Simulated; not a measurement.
# Mg2Ge (Fm-3m): from the cell to its phonons, part 2 of 2

The cell of Mg2Ge (Fm-3m) is at rest. What are its phonons? After the zone centre comes a 4×4×4 q mesh on a 12×12×12 k mesh.

DFT PBEsol, scalar-relativistic, plane waves, PAW; PAW set soft_1.

So far. Step 2 (Zone-centre response): Before it was imposed, the acoustic sum rule was missed by 2.3e-5 eV/Å². Small misses are needed for a sound result but don't prove that mesh and cutoff are converged. The lowest optical mode is real, 216 cm⁻¹.

The database entry behind the starting cell differs from later determinations by our own check (0.1 to 0.3 % short, probably kX units), so it need not match the best structure at ambient conditions.

## 3. Response at finite wavevector

Stability and thermal properties need the whole zone. Linear response on a 4×4×4 q mesh gives force constants as far as a supercell of that size would.

input.yaml reads:

```yaml
crystal:
  lattice:
    - [0.0, 3.1819484349, 3.1819484349]
    - [3.1819484349, 0.0, 3.1819484349]
    - [3.1819484349, 3.1819484349, 0.0]
  atoms:
    - { symbol: Mg, position: [0.25, 0.25, 0.25] }
    - { symbol: Mg, position: [0.75, 0.75, 0.75] }
    - { symbol: Ge, position: [0.0, 0.0, 0.0] }
kpoints:
  mp_grid: { grid: [12, 12, 12] }
hamiltonian:
  xc: pbesol
  pseudopotentials: { kind: paw, paw: { folder: soft_1 }, xc_functional: pbe }
scf:
  occupations: { method: gaussian, width: 0.01 }
output:
  eigenvalues: true
phonons:
  method: dfpt
  qmesh: [4, 4, 4]
  temperatures: { t_max: 1000, t_step: 50 }
  qpath:
    path:
      - [[0.0, 0.0, 0.0], [0.5, 0.0, 0.5], [0.625, 0.25, 0.625]]
      - [[0.375, 0.375, 0.75], [0.0, 0.0, 0.0], [0.5, 0.5, 0.5], [0.5, 0.25, 0.75], [0.5, 0.0, 0.5]]
    npoints: 10
```

On the command line:

```bash
$ dft run input.yaml --threads 4 --pin off --max-ram 10240MiB --backend cpu --events-out ev --progress --plain --runs-dir out
```

Numbers of over 12 decimals in the logs are rounded to 6 here.

Log:

```text
Warning: phonons: the dynamical matrix that this run interpolates holds no multipole term above the dipole-dipole one, and a site of this crystal is no centre of inversion, so its interpolated transverse optical and acoustic branches and sound speeds can stay off near Gamma, and the density of states and the thermodynamics with them. What a run solves at a wave vector of phonons.qpoints, Gamma apart, where the deck admits one, is free of this, and under fd what a larger phonons.supercell samples
[...]
Crystal: 3 atoms, lattice volume = 64.433 Å³
Basis set: ecut = 420 eV, 1243 PW (Γ), exchange–correlation on 64×64×64 points (8 copies of the dense FFT grid, shifted against one another)
Bands: 21, of which v1, the nominal top of the filled ones, is band 17 counted from 1 (16 counted from 0)
Symmetry: 48 space group operations
k-points: 72 of 1728
[...]
SCF iter   1: F=—  HF=-8078.548833 eV  |F-HF|=—  |Δ(HF+E_count)|=         —  Δρ=3.26e-2  dr2=5.54e-1  ethr=3.10e-3  ⟨swp⟩=6.1  Hψ=6812  notcnv=0
[...]
SCF iter   9: F=-8078.463689 eV  HF=-8078.463689 eV  |F-HF|=9.09e-13  |Δ(HF+E_count)|=  1.00e-11  Δρ=2.35e-8  dr2=1.22e-13  ethr=1.00e-12  ⟨swp⟩=5.2  Hψ=6137  notcnv=0
[...]
SCF 1 converged in 9 iterations: F = -8078.463689 eV  dr2 = 1.22e-13
[...]
iter 1 solved again at ethr=3.87e-8 eV; its pass at ethr=3.10e-3 eV (dr2=1.32e-5 eV) is discarded
SCF iter   1: F=—  HF=-8078.463689 eV  |F-HF|=—  |Δ(HF+E_count)|=         —  Δρ=1.35e-7  dr2=5.07e-12  ethr=3.87e-8  ⟨swp⟩=4.0  Hψ=11366  notcnv=0
eigensolver tolerance schedule: the retry pair's looser diagonalisation over-reported the residual by 2593859.42 of it (diagonalisation noise at an unbounded share of the residual, at the tolerance the schedule requests for it); recorded, not acted on — ethr = c·dr2/N_el stays at c = 1.0e-1
[...]
SCF iter   2: F=—  HF=-8078.463689 eV  |F-HF|=—  |Δ(HF+E_count)|=   7.00e-7  Δρ=9.74e-8  dr2=3.86e-12  ethr=1.00e-12  ⟨swp⟩=6.4  Hψ=7008  notcnv=0
SCF iter   3: F=-8078.463689 eV  HF=-8078.463689 eV  |F-HF|=9.09e-13  |Δ(HF+E_count)|=    0.00e0  Δρ=6.21e-8  dr2=1.11e-12  ethr=1.00e-12  ⟨swp⟩=1.0  Hψ=3312  notcnv=0
SCF 2 converged in 3 iterations: F = -8078.463689 eV  dr2 = 1.11e-12
k-points: 163 of 1728 (irreducible under 8 space group operations, time reversal used)
[...]
SCF iter   3: F=-8078.463689 eV  HF=-8078.463689 eV  |F-HF|=4.55e-12  |Δ(HF+E_count)|=  7.28e-12  Δρ=4.42e-8  dr2=7.25e-13  ethr=1.00e-12  ⟨swp⟩=1.0  Hψ=7503  notcnv=0
SCF 3 converged in 3 iterations: F = -8078.463689 eV  dr2 = 7.25e-13
NSCF: frozen V_eff on 163 k-points
[...]
── the response to a field inside a basis, on 14×14×14 k-points: an SCF that follows is theirs, and a resumed run solves both again ──
Bands: 18, of which v1, the nominal top of the filled ones, is band 17 counted from 1 (16 counted from 0)
k-points: 280
[...]
Eigensolver: Dense (280 Hₖ)
SCF iter   1: F=—  HF=-8078.460500 eV  |F-HF|=—  |Δ(HF+E_count)|=         —  Δρ=6.90e-5  dr2=1.04e-6  ethr=1.00e-1
[...]
SCF iter   3: F=-8078.460502 eV  HF=-8078.460502 eV  |F-HF|=4.49e-8  |Δ(HF+E_count)|=   5.48e-7  Δρ=1.30e-5  dr2=4.81e-8  ethr=1.14e-9
SCF 1 converged in 3 iterations: F = -8078.460502 eV  dr2 = 4.81e-8
[...]
DFPT response loops at q = (0, 0, 0) (fractional): preconditioner auto → Resta (q_TF=auto, 2.453 Å⁻¹)  ε∞=27.0 (no band partly filled); β = 1.00, the filter's whole step (`scf.mixing.beta` (0.50) is not read by the response loops at its default; to damp them type it under 1.00, their step now; it binds the ground state too); Broyden in place of MSR1
[...]
SCF converged after 9 iterations
Free energy (F): -8078.463689 eV
[...]
Internal energy: -8078.463689 eV  (E = F + TS)
E sigma→0 (E₀):  -8078.463689 eV
Fermi energy:    6.899448 eV
[...]
--- Band table (eV; the first three rows and the last of 72) ---
  k-point 0: bands = [... 13 lower, -2.9327, 6.8582, 6.8582, 6.8582, 7.8925, 9.6980, 9.6980, 9.6980]
  k-point 1: bands = [... 13 lower, -2.8739, 6.0739, 6.7823, 6.7823, 8.3838, 9.8366, 9.8366, 9.8598]
  k-point 2: bands = [... 13 lower, -2.7023, 4.9296, 6.6061, 6.6061, 8.4873, 10.1046, 10.1046, 10.6333]
  k-point 71: bands = [... 13 lower, -1.1870, 3.1719, 3.1719, 4.1244, 9.5963, 10.5904, 10.6732, 10.6732]
--- Phonons (Γ-DFPT): 2 representative perturbations + reference (Σ response iterations 6) ---
  ASR residual: 2.457e-5 → 0.000e0 eV/Å²; symmetrization residual: 1.043e-6 eV/Å²
  ASR residual per site (eV/Å²): 2.46e-5 2.46e-5 2.59e-7
  Γ frequencies (cm⁻¹): 0.00 0.00 0.00 215.80 215.80 215.80 255.43 255.43 255.43
  Unit cell's response to a homogeneous field: 3 representative field directions (Σ response iterations 12)
  ε∞ (high-frequency dielectric tensor):
       16.407788    -0.000000     0.000000
       -0.000000    16.407788     0.000000
        0.000000     0.000000    16.407788
  ε⁰ (static dielectric tensor): not given — the deck does not say what the cell's rigid motions are, and on a molecule in a box or a wire the rigid rotations would enter the sum over the modes at Γ. For a crystal or a slab, whose only rigid motions are the translations, set phonons.rigid_motions: translations.
  Born effective charges Z* (e; rows j = field, columns β = displacement):
    site 0:
         1.79862   -0.00000    0.00000
         0.00000    1.79862    0.00000
        -0.00000    0.00000    1.79862
    site 1:
         1.79862    0.00000    0.00000
        -0.00000    1.79862   -0.00000
        -0.00000    0.00000    1.79862
    site 2:
        -3.59725    0.00000   -0.00000
         0.00000   -3.59725    0.00000
         0.00000   -0.00000   -3.59725
  Z* charge neutrality: 2.860e-3 e pre-enforcement
  solved inside a basis spanned on the 12×12×12 k-mesh, on 14×14×14 k-points transformed towards the longest dipole: ε∞ is read to err by 5.2e-2, Z* by 1.6e-2 e; Z* is corrected for what the basis lacks
  optical modes at Γ without the LO–TO term, one row a degenerate level:
      ω (cm⁻¹)  modes    IR ((D/Å)²/amu)
        215.80      3            30.7559
        255.43      3             0.0000
  optical modes at Γ + LO–TO along q̂ = [1.0000, 0.0000, 0.0000]:
      ω (cm⁻¹)  modes    IR ((D/Å)²/amu)
        215.80      2            20.5039
        255.43      3             0.0000
        259.33      1            10.2520
  optical modes at Γ + LO–TO along q̂ = [0.0000, 1.0000, 0.0000]:
      ω (cm⁻¹)  modes    IR ((D/Å)²/amu)
        215.80      2            20.5039
        255.43      3             0.0000
        259.33      1            10.2520
  optical modes at Γ + LO–TO along q̂ = [0.0000, 0.0000, 1.0000]:
      ω (cm⁻¹)  modes    IR ((D/Å)²/amu)
        215.80      2            20.5039
        255.43      3             0.0000
        259.33      1            10.2520
--- Phonons (arbitrary-q DFPT): 8 irreducible q on the 4×4×4 mesh ---
  q = [0.0000, 0.0000, 0.0000] (star 1, of the zone-centre solve; hermiticity 4.18e-7, symmetrization 3.41e-12): -0.00 0.00 0.00 215.80 215.80 215.80 255.43 255.43 255.43
  q = [0.0000, 0.0000, 0.2500] (star 8, 2 solved perturbations on 936 of 1728 k-point pairs; hermiticity 2.79e-7, symmetrization 1.99e-12): 67.00 67.00 124.24 211.42 217.36 217.36 241.52 241.52 287.15
[...]
q = [0.0000, 0.2500, 0.2500] (star 6, 4 solved perturbations in 1608 linear systems a pass and spin channel, the states on 510 of 1728 k-point pairs; hermiticity 7.74e-7, symmetrization 9.31e-13): 77.94 77.94 131.01 192.07 192.07 209.35 254.75 254.75 289.50
[...]
sum rule: each row above includes the acoustic sum rule's correction from the zone centre's row sums; it moved no ω² by more than (0.52 cm⁻¹)²
  mesh force constants: q→R imaginary residual 3.75e-18; ASR residual 2.457e-5 → 0.000e0 eV/Å²; symmetrization residual 1.776e-15 eV/Å²
  interpolated dispersion: 63 rows × 9 modes
  density of states and harmonic sums: on the 20×20×20 q-mesh, interpolated from the force constants of a 4×4×4 supercell (with the dipole–dipole term)
  largest difference from the sums on the solved wave vectors: F 1.17e-2 eV, S 1.57e-5 and C_V 4.00e-6 eV/K
  zero-point energy: 0.105686 eV/cell   skipped modes (ω ≤ 0): 3   left out of the sums: 4.17e-5 of the cell's modes: C_V's classical limit lies that fraction below 3 k_B per atom; for a crystal, a wire or a layer, F and S can be off by more, and a phonons.interpolated_qmesh denser along its periods is the remedy for the sampling
```

The job ended after 8.6 min (4 threads of Arm Neoverse V2, shared host; peak memory 4.8 GiB).

Numbers from this step:

- sum-rule residual before enforcement: 2.46e-5 eV/Å²
- lowest frequency on the path: 0 cm⁻¹
- highest frequency on the path or at a solved wavevector: 331.1 cm⁻¹
- mean frequency: 189.4 cm⁻¹
- Debye temperature (second moment): 372 K
- logarithmic mean frequency: 176.5 cm⁻¹
- lowest mode on the q mesh (acoustic modes at Γ apart): 67 cm⁻¹
- zero-point energy per atom: 35.23 meV
- heat capacity at 300 K: 23.14 J/(mol atoms K)
- vibrational entropy at 300 K: 30.03 J/(mol atoms K)

Frequencies (cm⁻¹) solved at each irreducible wavevector; negative means imaginary. Frequencies by wavevector, by row:

```csv
q in reciprocal lattice units,star,mode 1,mode 2,mode 3,mode 4,mode 5,mode 6,mode 7,mode 8,mode 9
0 0 0,1,0,0,0,215.8,215.8,215.8,255.4,255.4,255.4
0 0 0.25,8,67,67,124.2,211.4,217.4,217.4,241.5,241.5,287.1
0 0 -0.5,4,85.6,85.6,156.3,219.5,219.6,219.6,233.2,233.2,280.8
0 0.25 0.25,6,77.9,77.9,131,192.1,192.1,209.3,254.8,254.8,289.5
0 0.25 -0.5,24,102.7,118.7,150.4,172.6,181.1,193.5,252.1,253.1,292.3
0 0.25 -0.25,12,100.6,103.9,148.7,178.2,201.8,223,226.8,239.9,288.3
0 -0.5 -0.5,3,116.8,116.8,149.7,154.8,154.8,160.8,261.7,261.7,331.1
0.25 -0.5 -0.25,6,135.6,135.6,138.4,146.1,158.6,224,224,270.6,283.5
```

Interpolated from a 4×4×4 q mesh, with the LO-TO term (at Γ the limit along the path; where Γ stands inside the path, tables give the limit on arrival). The phonon branches at the labelled points (cm⁻¹):

| point | branch 1 | branch 2 | branch 3 | branch 4 | branch 5 | branch 6 | branch 7 | branch 8 | branch 9 |
| --- | --- | --- | --- | --- | --- | --- | --- | --- | --- |
| Γ | 0 | 0 | 0 | 216 | 216 | 255 | 255 | 255 | 259 |
| halfway | 78 | 78 | 131 | 192 | 192 | 209 | 255 | 255 | 290 |
| X | 117 | 117 | 150 | 155 | 155 | 161 | 262 | 262 | 331 |
| halfway | 116 | 126 | 140 | 153 | 160 | 176 | 258 | 260 | 321 |
| U | 114 | 127 | 143 | 159 | 172 | 192 | 248 | 255 | 302 |
| jump to K | 114 | 127 | 143 | 159 | 172 | 192 | 248 | 255 | 302 |
| halfway | 86 | 86 | 132 | 188 | 219 | 226 | 233 | 242 | 284 |
| Γ | 0 | 0 | 0 | 216 | 216 | 255 | 255 | 255 | 259 |
| halfway | 67 | 67 | 124 | 211 | 217 | 217 | 242 | 242 | 287 |
| L | 86 | 86 | 156 | 220 | 220 | 220 | 233 | 233 | 281 |
| halfway | 106 | 113 | 154 | 178 | 183 | 222 | 225 | 260 | 281 |
| W | 136 | 136 | 138 | 146 | 159 | 224 | 224 | 271 | 284 |
| halfway | 124 | 127 | 143 | 147 | 158 | 188 | 252 | 262 | 312 |
| X | 117 | 117 | 150 | 155 | 155 | 161 | 262 | 262 | 331 |

The phonon branches as a text plot (rows in cm⁻¹):

```
    324 |         ******                                      ***
    310 |        *      **                                   *
    297 |       *         ***                               *
    283 |    ***             *****        ******************
    269 |  **                     ****  **             *******
    255 |*******************     **********         ***       ***
    241 |  **              ****** ***    * ****   **        **
    228 |    **             ********      **   *************
    214 |***   *            *****   ****************   **  *
    200 |   ***            * **  ***         **    **       **
    186 |      **       *****  **                    **       *
    172 |        ***   * ** ***                       ***      *
    159 |        ************                  ********* ********
    145 |       *    *** *** ***             **         *********
    131 |      *       ****     *           *            *****
    117 |    **     *********    *                    ***     ***
    103 |        ***        ****           *        ***
     90 |   *   *              ** **            *****
     76 |      *                 *        *  ***
     62 |  * **                   ***    * **
     48 |   *                             *
     34 | **                        **  **
     21 | *                          *  *
      7 |*                            **
         Γ           X  U|K            Γ         L        W     X
```

Tetrahedra on a 20×20×20 mesh, mean over bins of 5 cm-1. Interpolated from a 4×4×4 q mesh. Phonon density of states against wavenumber; read off at these points:

| wavenumber (cm⁻¹) | phonon density of states (1/cm⁻¹/cell) |
| --- | --- |
| 2 | 1.0e-5 |
| 18 | 2.6e-4 |
| 32 | 0.00116 |
| 48 | 0.00291 |
| 68 | 0.00889 |
| 82 | 0.0219 |
| 98 | 0.0370 |
| 112 | 0.0480 |
| 128 | 0.0228 |
| 142 | 0.0273 |
| 152 | 0.0703 |
| 158 | 0.0345 |
| 178 | 0.0404 |
| 192 | 0.0463 |
| 208 | 0.0425 |
| 218 | 0.0477 |
| 222 | 0.0384 |
| 238 | 0.0463 |
| 252 | 0.0696 |
| 268 | 0.0143 |
| 282 | 0.0635 |
| 288 | 0.0610 |
| 302 | 0.00886 |
| 318 | 0.00411 |
| 332 | 3.0e-5 |

The partial phonon density of states has structure finer than the step of the table below, so its rows give means over 10 cm⁻¹, whole bins alone (the curve runs from -10 to 350 cm⁻¹). Peaks (cm⁻¹: height): Ge 114.5: 0.0342, 150.7: 0.0531; Mg 114.5: 0.0140, 193.8: 0.0413, 254.9: 0.0626, 284.3: 0.0642.

Phonopy on the run's constants, 15x15x15 mesh, Gaussian sigma 2.6 cm-1. Interpolated from a 4×4×4 q mesh. Partial phonon density of states against wavenumber; means over each step; values in 1/cm⁻¹/cell:

| wavenumber (cm⁻¹) | Ge | Mg |
| --- | --- | --- |
| 0 | 4.9e-5 | 3.3e-5 |
| 10 | 4.3e-6 | 2.2e-6 |
| 20 | 3.4e-4 | 2.3e-4 |
| 30 | 3.9e-4 | 2.5e-4 |
| 40 | 0.00152 | 9.6e-4 |
| 50 | 0.00199 | 0.00122 |
| 60 | 0.00350 | 0.00208 |
| 70 | 0.00708 | 0.00399 |
| 80 | 0.0127 | 0.00653 |
| 90 | 0.0219 | 0.0101 |
| 100 | 0.0265 | 0.0117 |
| 110 | 0.0322 | 0.0134 |
| 120 | 0.0264 | 0.0118 |
| 130 | 0.0130 | 0.00556 |
| 140 | 0.0174 | 0.00460 |
| 150 | 0.0449 | 0.0145 |
| 160 | 0.0115 | 0.0271 |
| 170 | 0.00476 | 0.0322 |
| 180 | 0.00713 | 0.0348 |
| 190 | 0.00856 | 0.0367 |
| 200 | 0.00852 | 0.0360 |
| 210 | 0.00802 | 0.0349 |
| 220 | 0.00678 | 0.0359 |
| 230 | 0.00587 | 0.0327 |
| 240 | 0.00701 | 0.0422 |
| 250 | 0.00759 | 0.0553 |
| 260 | 0.00594 | 0.0449 |
| 270 | 0.00162 | 0.0104 |
| 280 | 0.00335 | 0.0335 |
| 290 | 0.00281 | 0.0352 |
| 300 | 3.9e-4 | 0.0103 |
| 310 | 1.3e-4 | 0.00594 |
| 320 | 4.1e-5 | 0.00357 |
| 330 | 4.6e-6 | 0.00105 |
| 340 | 0 | 1.2e-5 |

Harmonic thermodynamic functions per atom, from the density of states. Interpolated from a 4×4×4 q mesh. Thermodynamic functions, by row:

```
T (K)  F_vib (meV/atom)  S (J/mol-atom/K)  C_V (J/mol-atom/K)
    0             35.23                 0                   0
   50             34.96             1.992               5.093
  100             32.33             8.497               14.08
  200             16.72                21               21.17
  300             -9.97             30.03               23.14
  400            -44.76              36.8                23.9
  500            -85.79             42.18               24.27
  600            -131.9             46.62               24.47
  700            -182.2             50.41               24.59
  800            -236.2              53.7               24.68
  900            -293.4             56.61               24.73
 1000            -353.4             59.22               24.77
```

Harmonic mean-square displacement, third of the trace. Interpolated from a 4×4×4 q mesh. Mean square displacements, by row:

| T (K) | Mg1 U_eq (Å²) | Mg2 U_eq (Å²) | Ge3 U_eq (Å²) |
| --- | --- | --- | --- |
| 0 | 0.00367 | 0.00367 | 0.00186 |
| 100 | 0.00475 | 0.00475 | 0.00297 |
| 300 | 0.01045 | 0.01045 | 0.00755 |
| 600 | 0.02008 | 0.02008 | 0.01483 |

Symmetry leaves 8 wavevectors to solve. The lowest mode among them, the acoustic zeros apart, lies at q = (0, 0, 0.25) and is real, 67.0 cm⁻¹.

## 4. Another isotope, element Ge, natural mass 72.63 amu

An isotope changes the mass and not the force constants, so no new electronic calculation is needed; the shifts show which modes move this element.

The same force constants with the mass of Ge changed from 72.630 to 75.921 u (phonopy, no LO-TO term). Both lists are sorted by frequency; levels can cross, so a row need not hold one and the same mode. Modes under 3 cm⁻¹ are left out. Isotope shifts, by row:

```csv
q,rank,natural mass (cm⁻¹),changed mass (cm⁻¹)
0 0 0,4,215.8,213.9
0 0 0,5,215.8,213.9
0 0 0,6,215.8,213.9
0 0 0,7,255.4,255.4
0 0 0,8,255.4,255.4
0 0 0,9,255.4,255.4
0 0 0.25,1,67,66.01
0 0 0.25,2,67,66.01
0 0 0.25,3,124.2,122.1
0 0 0.25,4,211.4,211.1
0 0 0.25,5,217.4,216.1
0 0 0.25,6,217.4,216.1
0 0 0.25,7,241.5,241.2
0 0 0.25,8,241.5,241.2
0 0 0.25,9,287.1,286.2
0 0 -0.5,1,85.6,84.19
0 0 -0.5,2,85.6,84.19
0 0 -0.5,3,156.3,153.4
0 0 -0.5,4,219.5,218.8
0 0 -0.5,5,219.6,219.6
0 0 -0.5,6,219.6,219.6
0 0 -0.5,7,233.2,231.9
0 0 -0.5,8,233.2,231.9
0 0 -0.5,9,280.8,280.8
0 0.25 0.25,1,77.94,76.91
0 0.25 0.25,2,77.94,76.91
0 0.25 0.25,3,131,128.6
0 0.25 0.25,4,192.1,190.8
0 0.25 0.25,5,192.1,190.8
0 0.25 0.25,6,209.3,209.3
0 0.25 0.25,7,254.8,254.2
0 0.25 0.25,8,254.8,254.2
0 0.25 0.25,9,289.5,288.5
```

A mode of this element alone would shift by -2.19 %. The highest zone-centre frequency without the field goes from 255.4 to 255.4 cm⁻¹ (+0.0 %). The product of the frequency ratios over all optical modes at Γ is 0.974; the product rule, (m/m′)^(3k/2) (M′/M)^(3/2) with k = 1 such atoms and M the mass of the cell, gives 0.974.

## 5. Another isotope, element Mg, natural mass 24.305 amu

The same for Mg, from 24.30 to 25.98 u.

A mode of this element alone would shift by -3.28 %. The highest zone-centre frequency without the field goes from 255.4 to 247.0 cm⁻¹ (-3.3 %). The product of the frequency ratios over all optical modes at Γ is 0.853; the product rule, (m/m′)^(3k/2) (M′/M)^(3/2) with k = 2 such atoms and M the mass of the cell, gives 0.853.

## 6. Outcome

```json
{
 "space group (within 0.01 Å)": "Fm-3m",
 "volume per atom": "21.5 Å³",
 "gap on the k-mesh": "0.0826 eV",
 "highest optical mode at the zone centre (no LO-TO term)": "255 cm⁻¹",
 "lowest optical zone-centre mode": "216 cm⁻¹",
 "lowest mode on the q mesh (acoustic modes at Γ apart)": "67.0 cm⁻¹",
 "highest frequency on the path or at a solved wavevector": "331 cm⁻¹",
 "zero-point energy per atom": "35.2 meV",
 "heat capacity at 300 K": "23.1 J/(mol atoms K)",
 "vibrational entropy at 300 K": "30.0 J/(mol atoms K)",
 "Debye temperature (second moment)": "372 K",
 "imaginary modes on the 4×4×4 q mesh": "none"
}
```

What this shows: The structure is a minimum as far as tested: no mode is imaginary at the 8 irreducible wavevectors of the 4×4×4 mesh, and the softest away from the acoustic zeros lies at 67 cm⁻¹. Without the field, the optical modes at Γ span 216 to 255 cm⁻¹. The highest mode in this list at Γ, 255.4 cm⁻¹, is mostly motion of Mg (100 % of the kinetic energy). The program warns that the interpolation holds no quadrupole term, so branches close to Γ can be off in this crystal. The PAW files were made for PBE and serve the other functionals too. These are harmonic frequencies at zero temperature: anharmonic shifts, linewidths and thermal expansion are left out.

[Logs are printed without paths, hosts, clocks, repeated set-up lines and the standing remarks that a program may print on its own settings, such as how far it seeks lower states.]

[Hosts, paths, dates, database ids (printed as entryN), source tags and the programs' standing remarks are cut or masked in the printed files.]
